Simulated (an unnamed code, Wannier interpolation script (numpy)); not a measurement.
## PbS: Hall response under strain

Aim: follow the Hall conductivities of PbS as the cell is strained.

Main program and level: unnamed code; LDA, plane waves, spinors with spin–orbit coupling; Wannier interpolation.

## Step 1: Set-up

Symmetry: R3m, No. 160, trigonal system. Conventional cell: a = 4.225 Å, b = 4.225 Å, c = 10.356 Å, α = 90.00°, β = 90.00°, γ = 120.00°. Nearest to Pb lie 6 S at 2.96 to 3.02 Å. Nearest to S lie 6 Pb at 2.96 to 3.02 Å. Farther neighbours and most contacts between anions are not listed.

The cell is taken from the Materials Project. The cell comes from a database of computed structures and need not be a phase that has been made.

## Step 2: SCF on spinors, the unnamed code

A spin Hall current needs spin–orbit coupling here, so the states are spinors from the start. The run fixes the density and the energy scale for the windows of the Wannier step. A path through the zone is solved too, as a test for the model.

File input.yaml:

```yaml
crystal:
  lattice:
    - [2.1126617058, 1.2197458045, 3.4519162518]
    - [-2.1126617058, 1.2197458045, 3.4519162518]
    - [0.0, -2.4394916091, 3.4519162518]
  atoms:
    - { symbol: Pb, position: [0.98056578, 0.98056578, 0.98056578] }
    - { symbol: S, position: [0.47503555, 0.47503555, 0.47503555] }
kpoints:
  mp_grid: { grid: [6, 6, 6] }
  band_path:
    path:
      - [0.0, 0.0, 0.0]
      - [0.5, 0.5, 0.5]
      - [0.7500943234, 0.2499056766, 0.5]
      - [0.5, -0.2499056766, 0.2499056766]
      - [0.5, 0.0, 0.0]
      - [0.0, 0.0, 0.0]
    npoints: 15
scf:
  occupations: { method: fermi_dirac, width: 0.05 }
  n_extra_bands: 8
  max_iter: 120
hamiltonian:
  xc: lda
magnetization:
  noncollinear: true
  spin_orbit: true
output:
  write_bands: true
  eigenvalues: true
checkpoint:
  write: ck
```

On the command line:

```bash
$ dft run input.yaml --threads 2 --pin off --max-ram 5120MiB --backend cpu --events-out ev --progress --plain --runs-dir out
```

Numbers of over 12 decimals in the logs are rounded to 6 here.

The program printed:

```text
scf.n_extra_bands = 8 over 20 filled bands (N_el = 20.0): the run solves 28 bands
Engine: dft, aarch64-unknown-linux-gnu
Pseudopotentials: kind: paw_fr
Pseudopotential: Pb, paw_fr, valence charge 14, recommended cutoff 420 eV (normal), Pb.paw#standard-fr
Pseudopotential: S, paw_fr, valence charge 6, recommended cutoff 420 eV (normal), S.paw#standard-fr
Functional definition: SPW92
[...]
k-point 0: bands = [... 16 lower, 5.7429, 5.7429, 5.7455, 5.7455, 11.0050, 11.0050, 13.4721, 13.4721, ... 4 higher]
  k-point 1: bands = [... 16 lower, 5.8002, 5.8003, 6.1430, 6.1708, 10.0344, 10.0941, 11.6629, 11.7626, ... 4 higher]
  k-point 2: bands = [... 16 lower, 5.9452, 5.9453, 6.8940, 6.9502, 8.6207, 8.6258, 9.9504, 9.9988, ... 4 higher]
  k-point 31: bands = [... 16 lower, 6.0455, 6.0455, 7.5028, 7.5028, 7.7607, 7.7607, 9.2684, 9.2684, ... 4 higher]
[key lines of the parts left out:]
SCF converged after 7 iterations
Magnetization: |M| = 0.0000 μB,  M = (+0.0000, +0.0000, +0.0000) μB
Free energy (F): -12509.585557 eV
Fermi energy:    7.634408 eV
```

Elapsed: 13 s, on 2 threads of Arm Neoverse V1, shared host; peak memory 0.46 GiB; 24 s of CPU time.

Read from the output:

```
Fermi energy                      : 7.634 eV
gap, the smaller of mesh and path : 0.033 eV
```

The run, held to time reversal, converged; its Fermi energy lies at 7.63 eV on this program's zero.

## Step 3: Overlaps and projections

The dense sums are done on a tight-binding model made from this coarse mesh. The frozen window covers the Fermi energy, where the model has to be best; the outer window reaches high to give the trial orbitals states to project on.

Trial orbitals: Pb 6s, Pb 6p, S 3s and S 3p (16 spinor functions). The windows are counted from the Fermi energy of the run before: outer to 10.9 eV above it, frozen to 2.2 eV.

input.yaml, the sections that differ from step 2:

```yaml
kpoints:
  mp_grid: { grid: [6, 6, 6] }
checkpoint:
  read: ck
output:
  wannier:
    kmesh: [4, 4, 4]
    projections:
      - { species: Pb, l: s, shell: 6 }
      - { species: Pb, l: p, shell: 6 }
      - { species: S, l: s, shell: 3 }
      - { species: S, l: p, shell: 3 }
    seedname: w
    disentanglement: { window: [-5.82, 18.5], frozen_window: [-5.82, 9.85] }
# crystal, scf, hamiltonian, magnetization: as in step 2
```

The program printed:

```text
[...]
Crystal: 2 atoms, lattice volume = 53.372 Å³
Basis set: ecut = 420 eV, 1037 PW (Γ)
Bands: 28, of which v1, the nominal top of the filled ones, is band 20 counted from 1 (19 counted from 0)
Symmetry: 6 space group operations + 6 with time reversal
[...]
k-points: 32 of 216 (time reversal used)
Projection manifold: j_resolved (fully-relativistic pseudo-atomic orbitals)
[...]
k-point 0: bands = [... 16 lower, 5.7429, 5.7429, 5.7455, 5.7455, 11.0050, 11.0050, 13.4721, 13.4721, ... 4 higher]
  k-point 1: bands = [... 16 lower, 5.8002, 5.8003, 6.1431, 6.1709, 10.0344, 10.0941, 11.6629, 11.7626, ... 4 higher]
  k-point 2: bands = [... 16 lower, 5.9453, 5.9453, 6.8940, 6.9502, 8.6207, 8.6258, 9.9504, 9.9988, ... 4 higher]
  k-point 31: bands = [... 16 lower, 6.0455, 6.0455, 7.5028, 7.5028, 7.7607, 7.7607, 9.2684, 9.2684, ... 4 higher]
[key lines of the parts left out:]
SCF converged after 2 iterations
Magnetization: |M| = 0.0000 μB,  M = (+0.0000, +0.0000, +0.0000) μB
Free energy (F): -12509.585557 eV
Fermi energy:    7.634415 eV
```

Run time: 12 s. Hardware: 2 threads; peak memory 0.44 GiB.

The run warns that some states missed the solver's threshold; the test on the path below shows whether that reached the model.

The run wrote the overlaps, projections and energies for the next step.

## Step 4: Interpolation on dense meshes

The spin Berry curvature peaks sharply where spin–orbit coupling splits states near the Fermi energy, so the sum is repeated on finer meshes, and a temperature smooths the occupation step.

A script picks the subspace from the projections, lowers the spread by a short descent, and takes spin and orbital operators from the orthonormalised projections. Pairs of states closer than 0.02 eV are damped in the spin and orbital sums (the key broadening serves the optics alone). Meshes are rounded to multiples of the Wannier mesh, and the results are averaged over the point group, which imposes its zeros and equalities. The tops of the windows are set anew from the energies on the Wannier mesh. 

File berry.in:

```
seed = w
model = projections
fermi_energy = 7.61697
temperature = 300
threads = 2
meshes = 28 28 28  60 60 60  92 92 92
reduce_mesh = true
outer_window = -5.82 16.80
frozen_window = -5.82 10.10
subspace_iterations = 15
spread_steps = 150
start = atomic
broadening = 0.05
plane = -0.5 -0.5 -0.0  1 0 0  0 1 0
plane_points = 61
bands_file = bands.tsv
path = 0 0 0  0.5 0.5 0.5  0.75009432 0.24990568 0.5  0.5 -0.24990568 0.24990568  0.5 -0 -0  0 0 0
check_window = 1.52
```

On the command line:

```bash
$ python berry.py berry.in
```

The program printed:

```text
Wannier interpolation of Berry-phase quantities

 bands 40, functions 16, k-points 64 (4 4 4), neighbours 8
 states in the outer window: 18 to 26; frozen: 10 to 14
 subspace: Omega_I = 21.8694 A^2 after 13 iterations; least singular value of the projections 5.51e-01; spread descent 150 steps; share on the trial orbitals 0.9988
 total spread 27.1446 A^2
   n      centre (A)                     spread (A^2)
   1   -0.2541    0.4734    9.8377     2.2254
   2    0.2252    0.5004    9.8168     2.1670
   3   -0.1902    0.0396   10.7491     2.2089
   4    0.1747    0.0435   10.7738     2.1556
   5    0.6612    0.0369   10.1197     2.1128
   6   -0.6053    0.0283   10.1287     2.2799
[...]
sums are averaged over 12 operations of the point group (6 with time reversal)

 bands on the path within 1.52 eV of the Fermi level: miss against the run's own, r.m.s. 32.9 meV, largest 104 meV (364 levels)
 model ready after 3 s

 anomalous Hall conductivity at the Fermi level (S/cm)
   mesh            T = 0: yz          zx          xy    |  T: yz          zx          xy       seconds   points summed
   28   28   28          0.0         0.0         0.0  |         0.0         0.0         0.0       7.3     21952
   60   60   60          0.0         0.0         0.0  |         0.0         0.0         0.0       7.2     22016
   92   92   92          0.0         0.0         0.0  |         0.0         0.0         0.0      24.0     73984
 mesh 28 28 28: spin Hall z:xy x:yz y:zx     195.5     200.9     204.9; orbital      95.8      91.6      83.9; Nernst   0.000   0.000   0.000
 mesh 60 60 60: spin Hall z:xy x:yz y:zx     198.9     208.4     211.7; orbital      89.9      92.4      82.2; Nernst   0.000   0.000   0.000
 mesh 92 92 92: spin Hall z:xy x:yz y:zx     196.1     206.8     209.1; orbital      92.9      91.9      83.6; Nernst   0.000   0.000   0.000
 largest part removed by the averaging on the shifted mesh 28 28 28 (noise of model and mesh): ahc 11, shc 9, ohc 7

 at the Fermi level, T = 300 K: states below 10.000, density of states 0.006 /eV a cell
[...]
plasma energies xx yy zz (eV):    0.182    0.182    0.173
[...]
spin Hall conductivity ((hbar/e) S/cm); rows current, columns field
   x         3.1        0.0        0.0
             0.0       -3.1      206.8
             0.0     -209.1        0.0
   y         0.0       -3.1     -206.8
            -3.1        0.0        0.0
           209.1        0.0        0.0
   z         0.0      196.1        0.0
          -196.1        0.0        0.0
             0.0        0.0        0.0
 orbital (atom-centred) Hall conductivity ((hbar/e) S/cm); rows current, columns field
   x         4.2        0.0        0.0
             0.0       -4.2       91.9
             0.0      -83.6        0.0
   y         0.0       -4.2      -91.9
            -4.2        0.0        0.0
            83.6        0.0        0.0
   z         0.0       92.9        0.0
           -92.9        0.0        0.0
             0.0        0.0        0.0
 Berry curvature dipole D_ab:   0.0000   0.0080   0.0000  -0.0080   0.0000   0.0000   0.0000   0.0000   0.0000

[...]
curvature map on 61 x 61 points: largest |Omega| x y z (A^2)      683.2      400.3      758.6

 done after 42 s
```

Run time: 43 s. Hardware: 2 threads; peak memory 0.12 GiB; 80 s of CPU time.

The model follows the run's bands within 1.52 eV of the Fermi energy to 33 meV r.m.s. and 104 meV at worst, inside the 50 and 400 meV that were set as limits.

On the meshes from coarse to fine the spin Hall component z:xy at 300 K reads 196, 199 and 196 (hbar/e) S/cm. The last step changes it by about 1 %, so at the Fermi energy the sum has settled for this model.

T = 300 K, mesh [92, 92, 92]. Spin Hall conductivity against shift of the Fermi energy, zero at the neutral filling; values in (hbar/e) S/cm:

```
shift of the Fermi energy (eV)  z:xy  x:yz  y:zx
                         -1.50  37.3   314   288
                         -1.35  34.7   296   267
                         -1.20  48.7   260   249
                         -1.05  95.5   205   219
                         -0.95   172   141   189
                         -0.80   315   102   177
                         -0.65   340   157   263
                         -0.50   282   166   331
                         -0.35   203   135   267
                         -0.20   151   142   189
                         -0.05   178   186   193
                          0.00   196   207   209
                          0.05   188   196   200
                          0.20   154   132   142
                          0.35   152   105   106
                          0.50   143  91.8  78.7
                          0.65   132  87.5  55.6
                          0.80   136  86.1  41.3
                          0.95   167    76  70.5
                          1.05   160  72.5  97.1
                          1.20   127  88.2   119
                          1.35   102   100   124
                          1.50  88.4   108   117
```

## Step 5: The state with spin–orbit coupling, the unnamed code

The cell is changed (axial strain +0.080, counted from the unstrained cell), and the chain is run anew.

The cell differs from the one that the last finished run ended in (a 4.227 → 4.406 Å, b 4.227 → 4.406 Å, c 4.227 → 4.406 Å, α 60.0 → 55.0°, β 60.0 → 55.0°, γ 60.0 → 55.0°).

input.yaml, the sections that differ from step 3:

```yaml
crystal:
  lattice:
    - [2.03290967, 1.17370095, 3.72806955]
    - [-2.03290967, 1.17370095, 3.72806955]
    - [0.0, -2.3474019, 3.72806955]
  atoms:
    - { symbol: Pb, position: [0.98056578, 0.98056578, 0.98056578] }
    - { symbol: S, position: [0.47503555, 0.47503555, 0.47503555] }
kpoints:
  mp_grid: { grid: [6, 6, 6] }
  band_path:
    path:
      - [0.0, 0.0, 0.0]
      - [-0.5, -0.5, -0.5]
      - [-0.4999999989, -0.2327444766, -0.7672555245]
      - [-0.2327444749, 0.2327444762, -0.5000000013]
      - [9.0e-10, -1.0e-10, -0.5000000008]
      - [0.0, 0.0, 0.0]
    npoints: 15
output:
  write_bands: true
  eigenvalues: true
checkpoint:
  write: ck
# scf, hamiltonian, magnetization: as in step 3
```

On the command line:

```bash
$ dft run input.yaml --threads 2 --pin off --max-ram 5120MiB --backend cpu --events-out ev --progress --plain --runs-dir out
```

The program printed:

```text
[...]
Crystal: 2 atoms, lattice volume = 53.372 Å³
Basis set: ecut = 420 eV, 1027 PW (Γ)
Bands: 28, of which v1, the nominal top of the filled ones, is band 20 counted from 1 (19 counted from 0)
Symmetry: 6 space group operations + 6 with time reversal
[...]
k-points: 32 of 216 (time reversal used)
Projection manifold: j_resolved (fully-relativistic pseudo-atomic orbitals)
[...]
k-point 0: bands = [... 16 lower, 5.8922, 5.8922, 6.0711, 6.0711, 11.0420, 11.0420, 13.3540, 13.3540, ... 4 higher]
  k-point 1: bands = [... 16 lower, 5.9625, 5.9779, 6.2338, 6.2570, 9.9686, 10.0448, 11.6071, 11.7455, ... 4 higher]
  k-point 2: bands = [... 16 lower, 6.0635, 6.0692, 6.7463, 6.8167, 8.3912, 8.3999, 9.8329, 9.9012, ... 4 higher]
  k-point 31: bands = [... 16 lower, 6.3630, 6.3630, 7.9906, 7.9906, 8.1982, 8.1982, 9.8906, 9.8906, ... 4 higher]
[key lines of the parts left out:]
SCF converged after 7 iterations
Magnetization: |M| = 0.0000 μB,  M = (+0.0000, +0.0000, +0.0000) μB
Free energy (F): -12509.525038 eV
Fermi energy:    7.494150 eV
```

It took 12 s on 2 threads; peak memory 0.46 GiB.

This step gave:

* Fermi energy: 7.494 eV

The run, held to time reversal, converged; its Fermi energy lies at 7.49 eV on this program's zero.

## Step 6: Wannier functions

The Wannier step is made anew for this run.

Trial orbitals: Pb 6s, Pb 6p, S 3s and S 3p (16 spinor functions). The windows are counted from the Fermi energy of the run before: outer to 11.1 eV above it, frozen to 2.3 eV.

input.yaml, the sections that differ from step 5:

```yaml
kpoints:
  mp_grid: { grid: [6, 6, 6] }
checkpoint:
  read: ck
output:
  wannier:
    kmesh: [4, 4, 4]
    projections:
      - { species: Pb, l: s, shell: 6 }
      - { species: Pb, l: p, shell: 6 }
      - { species: S, l: s, shell: 3 }
      - { species: S, l: p, shell: 3 }
    seedname: w
    disentanglement: { window: [-5.79, 18.58], frozen_window: [-5.79, 9.78] }
# crystal, scf, hamiltonian, magnetization: as in step 5
```

The program printed:

```text
[...]
Crystal: 2 atoms, lattice volume = 53.372 Å³
Basis set: ecut = 420 eV, 1027 PW (Γ)
Bands: 28, of which v1, the nominal top of the filled ones, is band 20 counted from 1 (19 counted from 0)
Symmetry: 6 space group operations + 6 with time reversal
[...]
k-points: 32 of 216 (time reversal used)
Projection manifold: j_resolved (fully-relativistic pseudo-atomic orbitals)
[...]
k-point 0: bands = [... 16 lower, 5.8922, 5.8922, 6.0711, 6.0711, 11.0420, 11.0420, 13.3540, 13.3540, ... 4 higher]
  k-point 1: bands = [... 16 lower, 5.9625, 5.9779, 6.2338, 6.2570, 9.9687, 10.0447, 11.6071, 11.7455, ... 4 higher]
  k-point 2: bands = [... 16 lower, 6.0635, 6.0693, 6.7463, 6.8167, 8.3912, 8.3999, 9.8329, 9.9012, ... 4 higher]
  k-point 31: bands = [... 16 lower, 6.3630, 6.3630, 7.9906, 7.9906, 8.1981, 8.1981, 9.8906, 9.8906, ... 4 higher]
[key lines of the parts left out:]
SCF converged after 3 iterations
Magnetization: |M| = 0.0000 μB,  M = (+0.0000, +0.0000, +0.0000) μB
Free energy (F): -12509.525038 eV
Fermi energy:    7.494158 eV
```

Wall time 12 s (2 threads); peak memory 0.45 GiB.

The run warns that some states missed the solver's threshold; the test on the path below shows whether that reached the model.

The run wrote the overlaps, projections and energies for the next step.

## Step 7: Berry-phase sums

The script again builds its own model from the overlaps and sums it.

File berry.in:

```
seed = w
model = projections
fermi_energy = 7.49415
temperature = 300
threads = 2
electrons = 10
meshes = 28 28 28  64 64 64  92 92 92
reduce_mesh = true
outer_window = -5.79 16.91
frozen_window = -5.79 10.03
subspace_iterations = 15
spread_steps = 150
start = atomic
broadening = 0.05
plane = -0.0 -0.5 -0.5  0 1 0  0 0 1
plane_points = 61
node_window = 0.2
node_mesh = 14
bands_file = bands.tsv
path = 0 0 0  -0.5 -0.5 -0.5  -0.5 -0.23274448 -0.76725552  -0.23274447 0.23274448 -0.5  9e-10 -1e-10 -0.5  0 0 0
check_window = 1.5
```

On the command line:

```bash
$ python berry.py berry.in
```

The program printed:

```text
Wannier interpolation of Berry-phase quantities

 bands 40, functions 16, k-points 64 (4 4 4), neighbours 8
 states in the outer window: 18 to 28; frozen: 10 to 14
 subspace: Omega_I = 21.7442 A^2 after 11 iterations; least singular value of the projections 5.52e-01; spread descent 150 steps; share on the trial orbitals 0.9981
 total spread 27.0360 A^2
   n      centre (A)                     spread (A^2)
   1   -0.1701    0.0538   11.5653     2.1505
   2   -0.1833    0.0501   11.5448     2.1932
   3   -0.2390    0.5003   10.6116     2.1204
   4   -0.2647    0.4787   10.6286     2.1679
   5    0.6120    0.0291   10.9430     2.2733
   6    0.6598    0.0360   10.9370     2.1367
[...]
sums are averaged over 12 operations of the point group (6 with time reversal)
 Fermi level of the model for 10 electrons at 300 K: 7.6014 eV (+107 meV from the typed one)

 bands on the path within 1.5 eV of the Fermi level: miss against the run's own, r.m.s. 30.8 meV, largest 145 meV (464 levels)
 model ready after 8 s

 anomalous Hall conductivity at the Fermi level (S/cm)
   mesh            T = 0: yz          zx          xy    |  T: yz          zx          xy       seconds   points summed
   28   28   28          0.0         0.0         0.0  |         0.0         0.0         0.0       5.3     21952
   64   64   64          0.0         0.0         0.0  |         0.0         0.0         0.0       6.5     26688
   92   92   92          0.0         0.0         0.0  |         0.0         0.0         0.0      17.8     73984
 mesh 28 28 28: spin Hall z:xy x:yz y:zx     229.4     127.1     129.9; orbital     104.7     -36.0     206.4; Nernst   0.000   0.000   0.000
 mesh 64 64 64: spin Hall z:xy x:yz y:zx     225.0     124.8     124.2; orbital     104.9     -37.8     201.7; Nernst   0.000   0.000   0.000
 mesh 92 92 92: spin Hall z:xy x:yz y:zx     225.8     126.1     124.4; orbital     104.8     -37.8     201.3; Nernst   0.000   0.000   0.000
 largest part removed by the averaging on the shifted mesh 28 28 28 (noise of model and mesh): ahc 3, shc 28, ohc 26

 at the Fermi level, T = 300 K: states below 10.000, density of states 0.141 /eV a cell
[...]
plasma energies xx yy zz (eV):    1.159    1.159    1.237
[...]
spin Hall conductivity ((hbar/e) S/cm); rows current, columns field
   x        18.8        0.0        0.0
             0.0      -18.8      126.1
             0.0     -124.4        0.0
   y         0.0      -18.8     -126.1
           -18.8        0.0        0.0
           124.4        0.0        0.0
   z         0.0      225.8        0.0
          -225.8        0.0        0.0
             0.0        0.0        0.0
 orbital (atom-centred) Hall conductivity ((hbar/e) S/cm); rows current, columns field
   x        93.5        0.0        0.0
             0.0      -93.5      -37.8
             0.0     -201.3        0.0
   y         0.0      -93.5       37.8
           -93.5        0.0        0.0
           201.3        0.0        0.0
   z         0.0      104.8        0.0
          -104.8        0.0        0.0
             0.0        0.0        0.0
 Berry curvature dipole D_ab:   0.0000  -0.0014   0.0000   0.0014   0.0000   0.0000   0.0000   0.0000   0.0000

[...]
curvature map on 61 x 61 points: largest |Omega| x y z (A^2)       55.5       54.6       44.9

 touching points of neighbouring bands within 0.2 eV: 8 found (1 s; the search isn't exhaustive)
    k (fractional)              lower band  E-EF (eV)  Chern number
   0.4233   0.3514   0.4059        9      -0.165 line or unresolved
   0.2912   0.4485   0.2826        9      -0.178 line or unresolved
  -0.4876  -0.4474   0.4455        9      -0.079 line or unresolved
   0.0253   0.0247  -0.4966       11      -0.064 line or unresolved
   0.0000  -0.5000   0.0000       11      -0.084 line or unresolved
  -0.4988   0.0139   0.0141       11      -0.077 line or unresolved
  -0.3526   0.0364   0.0969       11       0.165 line or unresolved
  -0.0663  -0.0601   0.4787       11       0.099 line or unresolved

 done after 39 s
```

It took 39 s on 2 threads; peak memory 0.13 GiB; 73 s of CPU time.

Counting electrons on the dense mesh moves the Fermi energy by +107 meV from the typed one; the mesh and smearing of the self-consistent run and the miss of the model all enter. All sums of the script use the moved value.

The model follows the run's bands within 1.5 eV of the Fermi energy to 31 meV r.m.s. and 145 meV at worst, inside the 50 and 400 meV that were set as limits.

On the meshes from coarse to fine the spin Hall component z:xy at 300 K reads 229, 225 and 226 (hbar/e) S/cm. The last step changes it by under 1 %, so at the Fermi energy the sum has settled for this model.

[end of part 1 of 2]

[Logs and program files are shortened in this print: banners, set-up blocks, solver, clock and traceback lines can be left out without a mark of their own.]

[Logs are printed without paths, hosts, clocks, repeated set-up lines and the standing remarks that a program may print on its own settings, such as how far it seeks lower states.]

[Hosts, paths, dates, database ids (printed as entryN), source tags and the programs' standing remarks are cut or masked in the printed files.]

[Where a cell is said to come from a database of computed structures, the database is the Materials Project.]

[Lattice constants of own cells that a recipe calls measured were typed without a cited source.]
